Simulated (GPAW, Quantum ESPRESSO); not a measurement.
# Near-edge structure at the P K edge of P (Cmce), part 2 of 4

Aim: the P K edge of P (Cmce) by two routes, a Lanczos recursion (XSpectra) and a sum over empty bands (GPAW), to see which features are robust.

Quantum ESPRESSO 7.5 and GPAW 26.7.0; core-hole supercells, plane-wave PAW LDA.

So far. Step 2 (Ground state of the crystal (Quantum ESPRESSO)): The mesh shows no gap, so the system is treated as a metal and the core electron is put at the Fermi level (neutral cell). Step 3 (Spectrum without a core hole, P atom 1 (Quantum …): Main maxima below 24 eV (height): 2.5 eV (1.76), 6.6 eV (1.06), 7.6 eV (0.99), 12.7 eV (1.02), 16.6 eV (1.02) and 19.8 eV (1.01). A K edge sees empty p states on the absorber.

## (6) The atom with a core hole (Quantum ESPRESSO)

Level of this step: all-electron atom with a core hole and its PAW potential, LDA, scalar-relativistic (Quantum ESPRESSO).

The frozen core must hold the hole, so the absorber gets a data set of its own.

Contents of P.lda-nl-kjpaw-1sch.ld1.in:

```
&input
   title='P', zed=15., rel=1, iswitch=3, dft='PZ',
   config='1s1 2s2 2p6 3s2 3p4 3d-1'
/
&inputp
   file_pseudopw='P.lda-nl-kjpaw-1sch.UPF', author='',
   lpaw=.true.,
   pseudotype=3,
   lloc=2,
   which_augfun='PSQ',
   rmatch_augfun_nc=.true.,
   nlcc=.true.,
   new_core_ps=.true.,
   rcore=1.5,
   tm=.true.,
   zval=6,
   lgipaw_reconstruction=.true., use_paw_as_gipaw=.true.
/
5
3S  1  0  2.00  0.00  1.50  1.80  0.0
3S  1  0  0.00  6.00  1.50  1.80  0.0
3P  2  1  4.00  0.00  1.50  1.80  0.0
3P  2  1  0.00  3.00  1.50  1.80  0.0
3D  3  2  0.00  1.50  1.70  1.70  0.0
```

On the command line:

```sh
ld1.x < P.lda-nl-kjpaw-1sch.ld1.in > P.lda-nl-kjpaw-1sch.ld1.out
```

The program printed:

```text
     [... banner and references ...]
PAW data will be used for GIPAW calculation
     --------------------------- All-electron run ----------------------------

     P
     scalar relativistic calculation

     atomic number is 15.00
     dft =PZ   lsd =0 sic =0 latt =0  beta=0.20 tr2=1.0E-14
     Exchange-correlation= PZ
                           (   1   1   0   0   0   0   0)
     mesh =1147 r(mesh) = 101.18493 a.u. xmin = -7.00 dx = 0.01250
     1 Ry =  13.60569312 eV, c = 137.03599908

     n l     nl                  e(Ry)          e(Ha)          e(eV)
     1 0     1S 1( 1.00)      -163.7763       -81.8882     -2228.2904
     2 0     2S 1( 2.00)       -14.8220        -7.4110      -201.6636
     2 1     2P 1( 6.00)       -11.5412        -5.7706      -157.0255
[...]
final scf error:  6.1E-15 reached in  27 iterations

     Etot =    -523.851465 Ry,    -261.925733 Ha,   -7127.362277 eV

     Ekin =     524.435591 Ry,     262.217796 Ha,    7135.309719 eV
     Encl =   -1280.050282 Ry,    -640.025141 Ha,  -17415.971312 eV
     Eh   =     268.339710 Ry,     134.169855 Ha,    3650.947742 eV
     Exc  =     -36.576485 Ry,     -18.288242 Ha,    -497.648426 eV

     normalization and overlap integrals

     s(1S/1S) =  1.000000  <r> =   0.1019  <r2> =    0.0139  r(max) =   0.0667
     s(1S/2S) = -0.000983
     s(1S/3S) = -0.000305
     s(2S/2S) =  1.000000  <r> =   0.4946  <r2> =    0.2911  r(max) =   0.4033
     s(2S/3S) = -0.000162
     s(2P/2P) =  1.000000  <r> =   0.4452  <r2> =    0.2476  r(max) =   0.3261
     s(2P/3P) = -0.000118
     s(3S/3S) =  1.000000  <r> =   1.7332  <r2> =    3.5039  r(max) =   1.4433
     s(3P/3P) =  1.000000  <r> =   2.0637  <r2> =    5.1366  r(max) =   1.5951

[...]
final scf error:  6.1E-15 reached in  27 iterations

     Etot =    -523.851465 Ry,    -261.925733 Ha,   -7127.362277 eV

     Ekin =     524.435591 Ry,     262.217796 Ha,    7135.309719 eV
     Encl =   -1280.050282 Ry,    -640.025141 Ha,  -17415.971312 eV
     Eh   =     268.339710 Ry,     134.169855 Ha,    3650.947742 eV
     Exc  =     -36.576485 Ry,     -18.288242 Ha,    -497.648426 eV

     normalization and overlap integrals

     s(1S/1S) =  1.000000  <r> =   0.1019  <r2> =    0.0139  r(max) =   0.0667
     s(1S/2S) = -0.000983
     s(1S/3S) = -0.000305
     s(2S/2S) =  1.000000  <r> =   0.4946  <r2> =    0.2911  r(max) =   0.4033
     s(2S/3S) = -0.000162
     s(2P/2P) =  1.000000  <r> =   0.4452  <r2> =    0.2476  r(max) =   0.3261
     s(2P/3P) = -0.000118
     s(3S/3S) =  1.000000  <r> =   1.7332  <r2> =    3.5039  r(max) =   1.4433
     s(3P/3P) =  1.000000  <r> =   2.0637  <r2> =    5.1366  r(max) =   1.5951

     ------------------------ End of All-electron run ------------------------

     ---------------------- Testing the pseudopotential ----------------------

     P
     scalar relativistic calculation

     atomic number is 15.00   valence charge is  6.00
     dft = SLA  PZ   NOGX NOGC   lsd =0 sic =0 latt =0  beta=0.20 tr2=1.0E-14
     mesh =1147 r(mesh) = 101.18493 xmin = -7.00 dx = 0.01250

     n l     nl             e AE (Ry)        e PS (Ry)    De AE-PS (Ry)
     1 0     3S   1( 2.00)       -1.21171       -1.21172        0.00000
     2 1     3P   1( 4.00)       -0.53096       -0.53096        0.00000

     eps = 6.0E-15  iter =  3

     Etot =    -523.851465 Ry,    -261.925733 Ha,   -7127.362277 eV
     Etotps =   -51.540370 Ry,     -25.770185 Ha,    -701.242461 eV

     Ekin =      26.292594 Ry,      13.146297 Ha,     357.728964 eV
     Encl =     -58.025699 Ry,     -29.012850 Ha,    -789.479861 eV
     Ehrt =      16.769217 Ry,       8.384609 Ha,     228.156827 eV
     Ecxc =     -36.576482 Ry,     -18.288241 Ha,    -497.648392 eV
     (Ecc =      -0.385218 Ry,      -0.192609 Ha,      -5.241152 eV)

     ---------------------- End of pseudopotential test ----------------------
```

Elapsed: 0.7 s, on 1 MPI rank of Arm Neoverse V1, shared host; peak memory 0.12 GiB.

Removing the core electron and adding it to the valence shell costs the free atom 2145.9 eV.

## (7) Supercell with XCH, P atom 1 (Quantum ESPRESSO)

The holes are 5.5 Å apart. The excited electron is kept in the cell, where it fills the lowest empty states and screens the hole.

Contents of scf.in:

```
&control
   calculation='scf', prefix='x', pseudo_dir='../pp', outdir='tmp', tprnfor=.true.
/
&system
   ibrav=0, nat=8, ntyp=2, nbnd=25
   ecutwfc=40, ecutrho=220
   occupations='smearing', smearing='mv', degauss=0.015
/
&electrons
   conv_thr=8.0e-08, electron_maxstep=120
   mixing_beta=0.5
/
ATOMIC_SPECIES
P0 1.0 P.lda-nl-kjpaw-1sch.UPF
P 1.0 P.lda-nl-kjpaw.UPF
CELL_PARAMETERS angstrom
  3.31640000 0.00000000 4.37930000
  -3.31640000 0.00000000 4.37930000
  1.65820000 -5.24200000 0.00000000
ATOMIC_POSITIONS crystal
P0   0.51047000 0.90885000 0.79676000
P    0.01047000 0.40885000 0.79676000
P    0.90885000 0.01047000 0.20324000
P    0.40885000 0.51047000 0.20324000
P    0.48953000 0.09115000 0.20324000
P    0.98953000 0.59115000 0.20324000
P    0.09115000 0.98953000 0.79676000
P    0.59115000 0.48953000 0.79676000
K_POINTS automatic
5 5 5 0 0 0
```

On the command line:

```sh
OMP_NUM_THREADS=1 mpirun --oversubscribe --bind-to none -np 4 pw.x -nk 4 -in scf.in > scf.out
```

The program printed:

```text
     [... banner and references ...]
[banner, memory and clock lines left out]
G-vector sticks info

     bravais-lattice index     =            0
     lattice parameter (alat)  =      10.3809  a.u.
     unit-cell volume          =    1027.5317 (a.u.)^3
     number of atoms/cell      =            8
     number of atomic types    =            2
     number of electrons       =        41.00
     number of Kohn-Sham states=           25
     kinetic-energy cutoff     =      40.0000  Ry
     charge density cutoff     =     220.0000  Ry
     scf convergence threshold =      8.0E-08
     mixing beta               =       0.5000
     number of iterations used =            8  plain     mixing
     Exchange-correlation= SLA  PZ   NOGX NOGC
                           (   1   1   0   0   0   0   0)

     celldm(1)=  10.380907  celldm(2)=   0.000000  celldm(3)=   0.000000
     celldm(4)=   0.000000  celldm(5)=   0.000000  celldm(6)=   0.000000

     crystal axes: (cart. coord. in units of alat)
               a(1) = (   0.603713   0.000000   0.797202 )
               a(2) = (  -0.603713   0.000000   0.797202 )
               a(3) = (   0.301856  -0.954247   0.000000 )

     reciprocal axes: (cart. coord. in units 2 pi/alat)
               b(1) = (  0.828208  0.261987  0.627194 )
               b(2) = ( -0.828208 -0.261987  0.627194 )
               b(3) = (  0.000000 -1.047947  0.000000 )

     ../pp/P.lda-nl-kjpaw-1sch.UPF
     Pseudo is Projector augmented-wave + core cor, Zval =  6.0
     Shape of augmentation charge: PSQ
     Using radial grid of 1147 points,  4 beta functions with:
                l(1) =   0
                l(2) =   0
[...]
Davidson diagonalization with overlap
     ethr =  1.41E-09,  avg # of iterations =  5.3

     total energy              =    -424.65187941 Ry
     estimated scf accuracy    <       0.00000014 Ry

     iteration #  9     ecut=    40.00 Ry     beta= 0.50
     Davidson diagonalization with overlap
     ethr =  3.29E-10,  avg # of iterations =  2.9

     End of self-consistent calculation

          k = 0.0000 0.0000 0.0000 (  4417 PWs)   bands (ev):

    -8.9352  -6.2933  -5.2674  -5.0534  -3.3528  -3.1155  -2.3830   0.0976
     1.0264   1.3766   1.5482   1.8537   2.3696   2.5747   3.0338   4.2657
     4.5882   4.8787   5.4725   5.9718   7.7630   8.1438   8.7882   8.9980
     9.0218

     [... bands of 62 further k-points ...]

     the Fermi energy is     7.7358 ev

!    total energy              =    -424.65187941 Ry
     total all-electron energy =     -5298.230680 Ry
     estimated scf accuracy    <       0.00000003 Ry
     smearing contrib. (-TS)   =      -0.00109112 Ry
     internal energy E=F+TS    =    -424.65078829 Ry

     The total energy is F=E-TS. E is the sum of the following terms:
     one-electron contribution =      18.90636382 Ry
     hartree contribution      =      12.53953557 Ry
     xc contribution           =     -35.57779408 Ry
     ewald contribution        =    -110.56521840 Ry
     one-center paw contrib.   =    -309.95367520 Ry

     convergence has been achieved in   9 iterations

     Forces acting on atoms (cartesian axes, Ry/au):

     atom    1 type  1   force =    -0.00120636    0.00216997    0.02107571
     atom    2 type  2   force =     0.00039439    0.00487872    0.01875106
     atom    3 type  2   force =     0.00342668   -0.00893589    0.01137768
[...]
atom    7 type  2   force =    -0.01844861    0.01536314   -0.02610200
     atom    8 type  2   force =     0.01998830    0.01372970   -0.02947074

     Total force =     0.065751     Total SCF correction =     0.000217

     XML data file, charge density, pseudopotentials, collected wavefunctions
```

Elapsed: 41 s, on 4 MPI ranks; peak memory 0.11 GiB.

Energy with the hole: -72086.101 eV, cores included.

(Continued in part 3 of 4.)

[Banner, clock and machine lines of the logs are left out without a mark of their own.]

[Logs are printed without paths, hosts, clocks, repeated set-up lines and the standing remarks that a program may print on its own settings, such as how far it seeks lower states.]

[Hosts, paths, dates, database ids (printed as entryN), source tags and the programs' standing remarks are cut or masked in the printed files.]

[Lists of maxima count a maximum above −3 eV only where it reaches 4 % of the highest in the window and stands out from its surroundings by 2 % of it (1.5 % where it reaches 55 %); shoulders and weaker maxima are passed over, and of the rest the first, up to two pre-edge ones and the few strongest are named.]
